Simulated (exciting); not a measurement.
Consider MgSe, space group P6_3mc.

```xyz
4
Lattice="4.2215 0.0000 0.0000 -2.1107 3.6559 0.0000 0.0000 0.0000 6.8167" Properties=species:S:1:pos:R:3 pbc="T T T"
Se    0.0000    2.4373    2.5678
Se    2.1107    1.2186    5.9761
Mg    0.0000    2.4373    6.8052
Mg    2.1107    1.2186    3.3969
```

Absorber: atom 1, with 4 Mg at 2.57 Å (tetrahedral, site symmetry 3m). Method: exciting, all-electron LAPW+lo, LDA, exchange and screened direct term (singlet BSE), 4×4×2 shifted k points, 36 conduction bands, |G+q| up to 3 bohr⁻¹, full RPA screening with nempty = 67, Lorentzian half width 1.17 eV.

**Question.** Predict the Se K near-edge structure at this level.

Bound core exciton? Undecided on this mesh: the first bright state (over 5 % of the brightest) lies at 0.54 eV from the Kohn–Sham onset and at -0.50 eV from the lowest bare transition of its own mesh; weaker or dark states reach down to -0.06 eV. Maxima (height): 2.2 eV (1.00) and 13.3 eV (0.48).

Energy from the Kohn–Sham onset, core level to the lowest empty state found on the meshes used; Im ε in relative units:

```csv
E (eV),Im ε
-8.0,0.03
-7.5,0.03
-7.0,0.03
-6.5,0.04
-6.0,0.04
-5.5,0.04
-5.0,0.05
-4.5,0.06
-4.0,0.07
-3.5,0.08
-3.0,0.09
-2.5,0.11
-2.0,0.13
-1.5,0.17
-1.0,0.22
-0.5,0.31
0.0,0.44
0.5,0.61
1.0,0.79
1.5,0.92
2.0,0.99
2.5,0.99
3.0,0.93
3.5,0.86
4.0,0.82
4.5,0.77
5.0,0.70
5.5,0.63
6.0,0.57
6.5,0.52
7.0,0.49
7.5,0.46
8.0,0.43
8.5,0.43
9.0,0.43
9.5,0.44
10.0,0.45
10.5,0.46
11.0,0.46
11.5,0.46
12.0,0.46
12.5,0.47
13.0,0.48
13.5,0.48
14.0,0.47
14.5,0.45
15.0,0.44
15.5,0.43
16.0,0.42
16.5,0.40
17.0,0.38
17.5,0.36
18.0,0.34
18.5,0.32
```

Binding energies aren't converged on 32 k points, and fine structure above the first lines is partly noise of the mesh. Exchange and the short-range direct term aren't converged in the kernel cutoff. The zero comes from the unshifted 4×4×2 ground-state mesh; it is exact only where the band minimum lies on that mesh. The Kohn–Sham onset, 12474 eV, is no photon energy (tabulated edge of the element: 12658 eV): the scale needs a rigid shift. Bands and screening come from semilocal DFT, whose small gap overscreens. Vibrations and energy-dependent lifetimes are left out. The structure is a Materials Project entry, computed there, and may be a hypothetical form.

Wall times in the study that this comes from, which may hold more runs than are used here (exciting, LDA, LAPW, MgSe, 4 atoms, k-mesh 4×4×2), all on 2 MPI ranks of Intel Xeon at 2.70GHz, shared host:

| run | empty bands | runs | wall time |
| --- | --- | --- | --- |
| SCF | – | 2 | 32 to 33 s each |
| core-level BSE | 36 | 1 | 33 min |

Each time is that of one step. Some steps read the files of earlier runs, which need not all be listed here.

[Banner, clock and machine lines of the logs are left out without a mark of their own.]

[Logs are printed without paths, hosts, clocks, repeated set-up lines and the standing remarks that a program may print on its own settings, such as how far it seeks lower states.]

[Hosts, paths, dates, database ids (printed as entryN), source tags and the programs' standing remarks are cut or masked in the printed files.]
